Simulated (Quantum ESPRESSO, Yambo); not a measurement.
# CaF2 (Fluorite): Bethe-Salpeter spectra with Yambo, part 2 of 3

Aim: the absorption spectrum of CaF2 (Fluorite) with electron-hole interaction, and what each part of the kernel does.

Quantum ESPRESSO 7.5 and Yambo 5.3.0; PBE and many-body steps on it, plane waves. Known limits of the many-body steps: not at the basis limit; bindings not settled in the k mesh.

So far. Step 4 (Screening and self-energy, 6×6×6 mesh, 181 bands …): The gap on the mesh goes from 7.33 eV to 10.35 eV, a correction of +3.02 eV. Step 5 (Excitons): The lowest state lies at 9.414 eV, 1.260 eV under the direct gap.

## 6. Triplet (no exchange term)

Level of this step: Bethe-Salpeter equation on PBE with a scissors shift, plane waves, norm-conserving pseudopotentials (Yambo).

bse4.in reads:

```
optics
bss
bse
em1s
dipoles
rim_cut
RandQpts= 1000000
RandGvec= 1 RL
Chimod= "HARTREE"
BSKmod= "SEX"
BSEmod= "resonant"
BSSmod= "d"
BSENGexx= 1 RL
BSENGBlk= 6 Ry
% BSEQptR
 1 | 1 |
%
% BSEBands
 10 | 15 |
%
% BEnRange
 0 | 14 | eV
%
% BDmRange
 0.1 | 0.1 | eV
%
BEnSteps= 141
% BLongDir
 1 | 0 | 0 |
%
% BndsRnXs
 1 | 90 |
%
NGsBlkXs= 6 Ry
% LongDrXs
 1 | 1 | 1 |
%
% KfnQP_E
 3.089 | 1.0 | 1.0 |
%
WRbsWF
```

On the command line:

```sh
$ OMP_NUM_THREADS=1 mpirun -n 4 yambo -F bse4.in -J bse4,bse3_W -C bse4 > bse4.log
```

The log of the run:

```text
 Yambo, version 5.3.0

 [02] CORE Variables Setup
 =========================

  [... cell, symmetries and grids as in the set-up ...]

  [02.05] Energies & Occupations
  ==============================

  [X] === General ===
  [X] Electronic Temperature                        :  0.000000  0.000000 [eV K]
  [X] Bosonic    Temperature                        :  0.000000  0.000000 [eV K]
  [X] Finite Temperature mode                       : no
  [X] El. density                                   :  0.58914E+24 [cm-3]
  [X] Fermi Level                                   :  3.395697 [eV]

  [X] === Gaps and Widths ===
  [X] Conduction Band Min                           :  7.332238 [eV]
  [X] Valence Band Max                              :  0.000000 [eV]
  [X] Filled Bands                                  :  12
  [X] Empty Bands                                   :   13  181
  [X] Direct Gap                                    :  7.584991 [eV]
  [X] Direct Gap localized at k                     :  1
  [X] Indirect Gap                                  :  7.332238 [eV]
  [X] Indirect Gap between kpts                     :  13   1
  [X] Last valence band width                       :  0.829785 [eV]
  [X] 1st conduction band width                     :  2.070350 [eV]

 [03] Transferred momenta grid and indexing
 ==========================================

 IBZ Q-points                                      :  16
 BZ  Q-points                                      :  216

 K/Q-points units:
 rlu = crystal or reduced units; cc = cartesian coordinates; iku = interal k-units

 Q [ 1]         [rlu]:  0.000000  0.000000  0.000000
 Q [ 2]         [rlu]:  0.65164E-17  0.65164E-17  0.16667
 Q [ 3]         [rlu]:  0.13033E-16  0.13033E-16  0.33333
[...]
[K+QP] Fermi Level                                :  0.000000 [eV]

  [K+QP] === Gaps and Widths ===
  [K+QP] Conduction Band Min                        :  10.42124 [eV]
  [K+QP] Valence Band Max                           :  0.000000 [eV]
  [K+QP] Filled Bands                               :  12
  [K+QP] Empty Bands                                :   13  181
  [K+QP] Direct Gap                                 :  10.67399 [eV]
  [K+QP] Direct Gap localized at k                  :  1
  [K+QP] Indirect Gap                               :  10.42124 [eV]
  [K+QP] Indirect Gap between kpts                  :  13   1
  [K+QP] Last valence band width                    :  0.829785 [eV]
  [K+QP] 1st conduction band width                  :  2.070350 [eV]

  [coarse-grid] Minimum Bare Gap        [ev]:  7.332238
  [coarse-grid] Minimum Gap Correction  [ev]:  3.089000

  Eqp @ K [ 1]
  -36.03117 -19.85520 -19.08481 -16.96212 -16.96212 -16.96212  -2.09024  -2.09024
   -2.09024  -0.25275  -0.25275  -0.25275  10.42124  12.27901  12.27901  14.32058
   14.32058  14.32058  20.07466  20.07466  20.07466  25.98528  26.73278  26.73278
  Eqp @ K [ 2]
[...]
Eqp @ K [ 3]
[...]
Eqp @ K [ 8]
[...]
Eqp @ K [ 9]
[...]
[... 5 further rows ...]
   -1.34312  -0.70598  -0.30149  -0.06050  11.46030  12.80801  12.95286  13.37971
   13.98196  17.64990  17.70961  18.91092  19.74707  23.27645  24.96649  25.44882

 [06] Dipoles
 ============

  [06.01] Setup: observables and procedures
  =========================================

  [WARNING] [r,Vnl^pseudo] included in position and velocity dipoles.

  [WARNING] In case H contains other non local terms, these are neglected

 [07] Static Dielectric Matrix
 =============================

    [08.01.05.02] Main kernel loop
    ==============================

    [08.01.05.03] Wave-Function Phases
    ==================================

    [BSE] WF phases found       :  67.05729 [o/o]

   [08.01.06] BSE solver(s) @q1
   ============================

   [08.01.07] Diago Solver @q1
   ===========================

 [11] Game Over & Game summary
```

The lowest triplet lies at 9.383 eV; without spin-orbit coupling triplets are dark, so no spectrum is read.

## 7. Beyond Tamm-Dancoff

bse5.in, as its differences from bse4.in of step 6:

```diff
@@ -10,5 +10,5 @@
 BSKmod= "SEX"
-BSEmod= "resonant"
+BSEmod= "coupling"
 BSSmod= "d"
-BSENGexx= 1 RL
+BSENGexx= 30 Ry
 BSENGBlk= 6 Ry
```

On the command line:

```sh
$ OMP_NUM_THREADS=1 mpirun -n 4 yambo -F bse5.in -J bse5,bse3_W -C bse5 > bse5.log
```

The log of the run:

```text
 Yambo, version 5.3.0

 [02] CORE Variables Setup
 =========================

  [... cell, symmetries and grids as in the set-up ...]

  [02.05] Energies & Occupations
  ==============================

  [X] === General ===
  [X] Electronic Temperature                        :  0.000000  0.000000 [eV K]
  [X] Bosonic    Temperature                        :  0.000000  0.000000 [eV K]
  [X] Finite Temperature mode                       : no
  [X] El. density                                   :  0.58914E+24 [cm-3]
  [X] Fermi Level                                   :  3.395697 [eV]

  [X] === Gaps and Widths ===
  [X] Conduction Band Min                           :  7.332238 [eV]
  [X] Valence Band Max                              :  0.000000 [eV]
  [X] Filled Bands                                  :  12
  [X] Empty Bands                                   :   13  181
  [X] Direct Gap                                    :  7.584991 [eV]
  [X] Direct Gap localized at k                     :  1
  [X] Indirect Gap                                  :  7.332238 [eV]
  [X] Indirect Gap between kpts                     :  13   1
  [X] Last valence band width                       :  0.829785 [eV]
  [X] 1st conduction band width                     :  2.070350 [eV]

 [03] Transferred momenta grid and indexing
 ==========================================

 IBZ Q-points                                      :  16
 BZ  Q-points                                      :  216

 K/Q-points units:
 rlu = crystal or reduced units; cc = cartesian coordinates; iku = interal k-units

 Q [ 1]         [rlu]:  0.000000  0.000000  0.000000
 Q [ 2]         [rlu]:  0.65164E-17  0.65164E-17  0.16667
 Q [ 3]         [rlu]:  0.13033E-16  0.13033E-16  0.33333
[...]
[K+QP] === Gaps and Widths ===
  [K+QP] Conduction Band Min                        :  10.42124 [eV]
  [K+QP] Valence Band Max                           :  0.000000 [eV]
  [K+QP] Filled Bands                               :  12
  [K+QP] Empty Bands                                :   13  181
  [K+QP] Direct Gap                                 :  10.67399 [eV]
  [K+QP] Direct Gap localized at k                  :  1
  [K+QP] Indirect Gap                               :  10.42124 [eV]
  [K+QP] Indirect Gap between kpts                  :  13   1
  [K+QP] Last valence band width                    :  0.829785 [eV]
  [K+QP] 1st conduction band width                  :  2.070350 [eV]

  [coarse-grid] Minimum Bare Gap        [ev]:  7.332238
  [coarse-grid] Minimum Gap Correction  [ev]:  3.089000

  Eqp @ K [ 1]
  -36.03117 -19.85520 -19.08481 -16.96212 -16.96212 -16.96212  -2.09024  -2.09024
   -2.09024  -0.25275  -0.25275  -0.25275  10.42124  12.27901  12.27901  14.32058
   14.32058  14.32058  20.07466  20.07466  20.07466  25.98528  26.73278  26.73278
  Eqp @ K [ 2]
[...]
Eqp @ K [ 3]
[...]
Eqp @ K [ 8]
[...]
Eqp @ K [ 9]
[...]
[... 5 further rows ...]
   -1.34312  -0.70598  -0.30149  -0.06050  11.46030  12.80801  12.95286  13.37971
   13.98196  17.64990  17.70961  18.91092  19.74707  23.27645  24.96649  25.44882

 [06] Dipoles
 ============

  [06.01] Setup: observables and procedures
  =========================================

  [WARNING] [r,Vnl^pseudo] included in position and velocity dipoles.

  [WARNING] In case H contains other non local terms, these are neglected

 [07] Static Dielectric Matrix
 =============================

    [08.01.05.02] Main kernel loop
    ==============================

    [08.01.05.03] Wave-Function Phases
    ==================================

    [BSE] WF phases found       :  67.05729 [o/o]

   [08.01.06] BSE solver(s) @q1
   ============================

   [08.01.07] Diago Solver @q1
   ===========================

   [WARNING] Parallel non-herm diag not yet implemented. Switching to LK

 [11] Game Over & Game summary
```

This step gave:

| Item | Value |
| --- | --- |
| transitions in the window | 1944 |
| direct gap of the transition levels | 10.67 eV |
| lowest state | 9.484 eV |
| first strong exciton (over a fiftieth of the strongest listed) | 9.584 eV |
| binding of the lowest state below the direct gap | 1.190 eV |
| Coulomb term of one mesh cell | 0.9010 eV |

The binding is 1.3 times the screened Coulomb term of one mesh cell (0.90 eV), so it is not shown settled.

The lowest state lies at 9.484 eV, 1.190 eV under the direct gap.

The ε₂ has structure finer than the step of the table below, so its rows give means over 0.25 eV, whole bins alone (the curve runs from 0 to 14 eV). Peaks (eV: height): BSE 9.600: 3.11, 10.300: 2.87, 11.100: 2.51; no electron-hole interaction 11.500: 1.28, 13.000: 4.21.

Field along x; broadening 0.1 eV; transition window only. Limits: finite bands, cutoff and mesh; exciton not shown settled in the k mesh. Table of ε₂ by photon energy; means over each step:

| photon energy (eV) | BSE | no electron-hole interaction |
| --- | --- | --- |
| 0.50 | 2.5e-4 | 1.4e-4 |
| 0.75 | 3.8e-4 | 2.2e-4 |
| 1.00 | 5.1e-4 | 2.9e-4 |
| 1.25 | 6.5e-4 | 3.7e-4 |
| 1.50 | 7.9e-4 | 4.4e-4 |
| 1.75 | 9.4e-4 | 5.2e-4 |
| 2.00 | 0.00109 | 6.0e-4 |
| 2.25 | 0.00125 | 6.9e-4 |
| 2.50 | 0.00142 | 7.8e-4 |
| 2.75 | 0.00160 | 8.7e-4 |
| 3.00 | 0.00180 | 9.7e-4 |
| 3.25 | 0.00201 | 0.00107 |
| 3.50 | 0.00224 | 0.00118 |
| 3.75 | 0.00249 | 0.00129 |
| 4.00 | 0.00277 | 0.00142 |
| 4.25 | 0.00308 | 0.00155 |
| 4.50 | 0.00343 | 0.00169 |
| 4.75 | 0.00382 | 0.00184 |
| 5.00 | 0.00426 | 0.00201 |
| 5.25 | 0.00476 | 0.00219 |
| 5.50 | 0.00534 | 0.00239 |
| 5.75 | 0.00602 | 0.00261 |
| 6.00 | 0.00681 | 0.00286 |
| 6.25 | 0.00776 | 0.00313 |
| 6.50 | 0.00890 | 0.00343 |
| 6.75 | 0.0103 | 0.00377 |
| 7.00 | 0.0120 | 0.00416 |
| 7.25 | 0.0142 | 0.00460 |
| 7.50 | 0.0172 | 0.00511 |
| 7.75 | 0.0211 | 0.00570 |
| 8.00 | 0.0266 | 0.00639 |
| 8.25 | 0.0349 | 0.00721 |
| 8.50 | 0.0484 | 0.00820 |
| 8.75 | 0.0733 | 0.00940 |
| 9.00 | 0.133 | 0.0109 |
| 9.25 | 0.366 | 0.0128 |
| 9.50 | 1.82 | 0.0154 |
| 9.75 | 1.30 | 0.0190 |
| 10.00 | 0.722 | 0.0247 |
| 10.25 | 2.10 | 0.0363 |
| 10.50 | 1.67 | 0.0889 |
| 10.75 | 1.84 | 0.144 |
| 11.00 | 2.28 | 0.115 |
| 11.25 | 1.98 | 0.338 |
| 11.50 | 0.904 | 0.995 |
| 11.75 | 0.744 | 0.511 |
| 12.00 | 0.850 | 0.453 |
| 12.25 | 0.651 | 0.707 |
| 12.50 | 0.452 | 1.30 |
| 12.75 | 0.291 | 2.03 |
| 13.00 | 0.196 | 3.66 |
| 13.25 | 0.108 | 2.93 |
| 13.50 | 0.0449 | 2.02 |
| 13.75 | 0.0278 | 1.86 |

## 8. Finite momentum (q 2)

bse6.in, as its differences from bse5.in of step 7:

```diff
@@ -10,3 +10,3 @@
 BSKmod= "SEX"
-BSEmod= "coupling"
+BSEmod= "resonant"
 BSSmod= "d"
@@ -15,3 +15,3 @@
 % BSEQptR
- 1 | 1 |
+ 2 | 2 |
 %
```

On the command line:

```sh
$ OMP_NUM_THREADS=1 mpirun -n 4 yambo -F bse6.in -J bse6,bse3_W -C bse6 > bse6.log
```

The log of the run:

```text
 Yambo, version 5.3.0

 [02] CORE Variables Setup
 =========================

  [... cell, symmetries and grids as in the set-up ...]

  [02.05] Energies & Occupations
  ==============================

  [X] === General ===
  [X] Electronic Temperature                        :  0.000000  0.000000 [eV K]
  [X] Bosonic    Temperature                        :  0.000000  0.000000 [eV K]
  [X] Finite Temperature mode                       : no
  [X] El. density                                   :  0.58914E+24 [cm-3]
[...]
[06] Dipoles
 ============

  [06.01] Setup: observables and procedures
  =========================================

  [WARNING] [r,Vnl^pseudo] included in position and velocity dipoles.

  [WARNING] In case H contains other non local terms, these are neglected

 [07] Static Dielectric Matrix
 =============================

    [08.01.05.02] Main kernel loop
    ==============================

    [08.01.05.03] Wave-Function Phases
    ==================================

    [BSE] WF phases found       :  67.05729 [o/o]

   [08.01.06] BSE solver(s) @q2
   ============================

   [08.01.07] Diago Solver @q2
   ===========================

 [11] Game Over & Game summary
```

This step gave:

| Item | Value |
| --- | --- |
| transitions in the window | 1944 |
| lowest state | 9.548 eV |
| first strong exciton (over a fiftieth of the strongest listed) | 9.729 eV |

The lowest state lies at 9.548 eV.

The ε₂ has structure finer than the step of the table below, so its rows give means over 0.25 eV, whole bins alone (the curve runs from 0 to 14 eV). Peaks (eV: height): BSE 9.800: 2.85, 10.400: 2.28, 10.800: 2.38, 11.300: 2.04; no electron-hole interaction 12.900: 2.76.

Longitudinal response along q; broadening 0.1 eV; transition window only; momentum transfer q number 2. Limits: finite bands, cutoff and mesh; exciton not shown settled in the k mesh. ε₂ against photon energy; means over each step:

| photon energy (eV) | BSE | no electron-hole interaction |
| --- | --- | --- |
| 0.25 | 0.00122 | 8.3e-4 |
| 0.50 | 0.00128 | 8.7e-4 |
| 0.75 | 0.00134 | 9.1e-4 |
| 1.00 | 0.00141 | 9.4e-4 |
| 1.25 | 0.00149 | 9.9e-4 |
| 1.50 | 0.00157 | 0.00103 |
| 1.75 | 0.00166 | 0.00108 |
| 2.00 | 0.00176 | 0.00113 |
| 2.25 | 0.00187 | 0.00118 |
| 2.50 | 0.00198 | 0.00124 |
| 2.75 | 0.00211 | 0.00130 |
| 3.00 | 0.00226 | 0.00137 |
| 3.25 | 0.00241 | 0.00144 |
| 3.50 | 0.00259 | 0.00152 |
| 3.75 | 0.00278 | 0.00161 |
| 4.00 | 0.00300 | 0.00170 |
| 4.25 | 0.00324 | 0.00180 |
| 4.50 | 0.00352 | 0.00191 |
| 4.75 | 0.00383 | 0.00203 |
| 5.00 | 0.00418 | 0.00217 |
| 5.25 | 0.00459 | 0.00231 |
| 5.50 | 0.00507 | 0.00248 |
| 5.75 | 0.00562 | 0.00266 |
| 6.00 | 0.00627 | 0.00286 |
| 6.25 | 0.00705 | 0.00308 |
| 6.50 | 0.00799 | 0.00334 |
| 6.75 | 0.00913 | 0.00363 |
| 7.00 | 0.0105 | 0.00396 |
| 7.25 | 0.0123 | 0.00433 |
| 7.50 | 0.0147 | 0.00477 |
| 7.75 | 0.0177 | 0.00527 |
| 8.00 | 0.0220 | 0.00586 |
| 8.25 | 0.0282 | 0.00657 |
| 8.50 | 0.0378 | 0.00741 |
| 8.75 | 0.0541 | 0.00844 |
| 9.00 | 0.0869 | 0.00972 |
| 9.25 | 0.174 | 0.0113 |
| 9.50 | 0.664 | 0.0135 |
| 9.75 | 2.23 | 0.0163 |
| 10.00 | 0.914 | 0.0205 |
| 10.25 | 1.24 | 0.0270 |
| 10.50 | 1.58 | 0.0399 |
| 10.75 | 1.92 | 0.0854 |
| 11.00 | 1.69 | 0.202 |
| 11.25 | 1.74 | 0.434 |
| 11.50 | 1.08 | 0.450 |
| 11.75 | 0.622 | 0.519 |
| 12.00 | 0.516 | 0.643 |
| 12.25 | 0.522 | 0.873 |
| 12.50 | 0.495 | 1.24 |
| 12.75 | 0.351 | 2.14 |
| 13.00 | 0.187 | 2.48 |
| 13.25 | 0.0984 | 2.29 |
| 13.50 | 0.0660 | 2.10 |
| 13.75 | 0.0337 | 1.41 |

## 9. Finite momentum (q 3)

bse7.in, as its differences from bse6.in of step 8:

```diff
@@ -15,3 +15,3 @@
 % BSEQptR
- 2 | 2 |
+ 3 | 3 |
 %
```

On the command line:

```sh
$ OMP_NUM_THREADS=1 mpirun -n 4 yambo -F bse7.in -J bse7,bse3_W -C bse7 > bse7.log
```

The log of the run:

```text
 Yambo, version 5.3.0

 [02] CORE Variables Setup
 =========================

  [... cell, symmetries and grids as in the set-up ...]

  [02.05] Energies & Occupations
  ==============================

  [X] === General ===
  [X] Electronic Temperature                        :  0.000000  0.000000 [eV K]
  [X] Bosonic    Temperature                        :  0.000000  0.000000 [eV K]
  [X] Finite Temperature mode                       : no
  [X] El. density                                   :  0.58914E+24 [cm-3]
[...]
[06] Dipoles
 ============

  [06.01] Setup: observables and procedures
  =========================================

  [WARNING] [r,Vnl^pseudo] included in position and velocity dipoles.

  [WARNING] In case H contains other non local terms, these are neglected

 [07] Static Dielectric Matrix
 =============================

    [08.01.05.02] Main kernel loop
    ==============================

    [08.01.05.03] Wave-Function Phases
    ==================================

    [BSE] WF phases found       :  67.05729 [o/o]

   [08.01.06] BSE solver(s) @q3
   ============================

   [08.01.07] Diago Solver @q3
   ===========================

 [11] Game Over & Game summary
```

Numbers from this step:

```yaml
transitions_in_the_window: 1944
lowest_state: 9.660 eV
first_strong_exciton_over_a_fiftieth_of_the_strongest_listed: 9.818 eV
```

The lowest state lies at 9.660 eV.

## 10. RPA with local fields (no direct term)

bse8.in reads:

```
optics
bss
bse
em1s
dipoles
rim_cut
RandQpts= 1000000
RandGvec= 1 RL
Chimod= "HARTREE"
BSKmod= "HARTREE"
BSEmod= "resonant"
BSSmod= "h"
BSENGexx= 30 Ry
BSENGBlk= 6 Ry
% BSEQptR
 1 | 1 |
%
% BSEBands
 8 | 17 |
%
% BEnRange
 0 | 16 | eV
%
% BDmRange
 0.1 | 0.1 | eV
%
BEnSteps= 161
% BLongDir
 1 | 0 | 0 |
%
% BndsRnXs
 1 | 90 |
%
NGsBlkXs= 6 Ry
% LongDrXs
 1 | 1 | 1 |
%
% KfnQP_E
 3.089 | 1.0 | 1.0 |
%
BSHayTrs= -0.02
```

On the command line:

```sh
$ OMP_NUM_THREADS=1 mpirun -n 4 yambo -F bse8.in -J bse8,bse3_W -C bse8 > bse8.log
```

The log of the run:

```text
 Yambo, version 5.3.0

 [02] CORE Variables Setup
 =========================

  [... cell, symmetries and grids as in the set-up ...]

  [02.05] Energies & Occupations
  ==============================

  [X] === General ===
  [X] Electronic Temperature                        :  0.000000  0.000000 [eV K]
  [X] Bosonic    Temperature                        :  0.000000  0.000000 [eV K]
  [X] Finite Temperature mode                       : no
  [X] El. density                                   :  0.58914E+24 [cm-3]
[...]
=========================

  [08.03] Haydock Solver in the optics basis @q1 using the hermitian scheme
  =========================================================================

  Accuracy (requested)      : -0.020000 [o/o]

  [WARNING] [EPS_extend] Possible inaccuracy in the EPS prolungation

  [WARNING] [EPS_extend] Possible inaccuracy in the EPS prolungation

  [WARNING] [EPS_extend] Possible inaccuracy in the EPS prolungation

  [WARNING] [EPS_extend] Possible inaccuracy in the EPS prolungation

  [WARNING] [EPS_extend] Possible inaccuracy in the EPS prolungation

  [WARNING] [EPS_extend] Possible inaccuracy in the EPS prolungation
  Iterations                :   65

 [11] Game Over & Game summary
```

This step gave:

```
transitions in the window           : 5400
direct gap of the transition levels : 10.67 eV
```

The ε₂ has structure finer than the step of the table below, so its rows give means over 0.5 eV, whole bins alone (the curve runs from 0 to 16 eV). Peaks (eV: height): BSE 11.50: 1.00, 13.10: 4.53, 13.50: 4.51; no electron-hole interaction 11.50: 1.31, 13.00: 5.06, 13.50: 4.40.

Field along x; broadening 0.1 eV; transition window only. Limits: finite bands, cutoff and mesh. Table of ε₂ by photon energy; means over each step:

| photon energy (eV) | BSE | no electron-hole interaction |
| --- | --- | --- |
| 0.5 | 0.00189 | 0.00194 |
| 1.0 | 0.00204 | 0.00210 |
| 1.5 | 0.00221 | 0.00228 |
| 2.0 | 0.00241 | 0.00249 |
| 2.5 | 0.00263 | 0.00272 |
| 3.0 | 0.00288 | 0.00299 |
| 3.5 | 0.00318 | 0.00329 |
| 4.0 | 0.00352 | 0.00366 |
| 4.5 | 0.00392 | 0.00408 |
| 5.0 | 0.00439 | 0.00459 |
| 5.5 | 0.00496 | 0.00519 |
| 6.0 | 0.00564 | 0.00593 |
| 6.5 | 0.00649 | 0.00684 |
| 7.0 | 0.00754 | 0.00799 |
| 7.5 | 0.00889 | 0.00947 |
| 8.0 | 0.0107 | 0.0114 |
| 8.5 | 0.0131 | 0.0141 |
| 9.0 | 0.0165 | 0.0180 |
| 9.5 | 0.0218 | 0.0241 |
| 10.0 | 0.0319 | 0.0362 |
| 10.5 | 0.0912 | 0.109 |
| 11.0 | 0.128 | 0.161 |
| 11.5 | 0.633 | 0.799 |
| 12.0 | 0.418 | 0.529 |
| 12.5 | 1.07 | 1.44 |
| 13.0 | 3.15 | 3.98 |
| 13.5 | 4.16 | 4.07 |
| 14.0 | 3.69 | 3.46 |
| 14.5 | 2.72 | 2.49 |
| 15.0 | 2.01 | 1.67 |
| 15.5 | 1.69 | 1.24 |

The program warns that the window of bands cuts a degenerate level, which breaks the symmetry of states and spectrum.

[end of part 2 of 3]

[Paths, hosts, dates, memory and timing lines, banners, echoed tables and standing remarks are left out of the program output.]

[Logs are printed without paths, hosts, clocks, repeated set-up lines and the standing remarks that a program may print on its own settings, such as how far it seeks lower states.]

[Runs of the session that timed out or met a known fault of the program may be left out.]

[Hosts, paths, dates, database ids (printed as entryN), source tags and the programs' standing remarks are cut or masked in the printed files.]
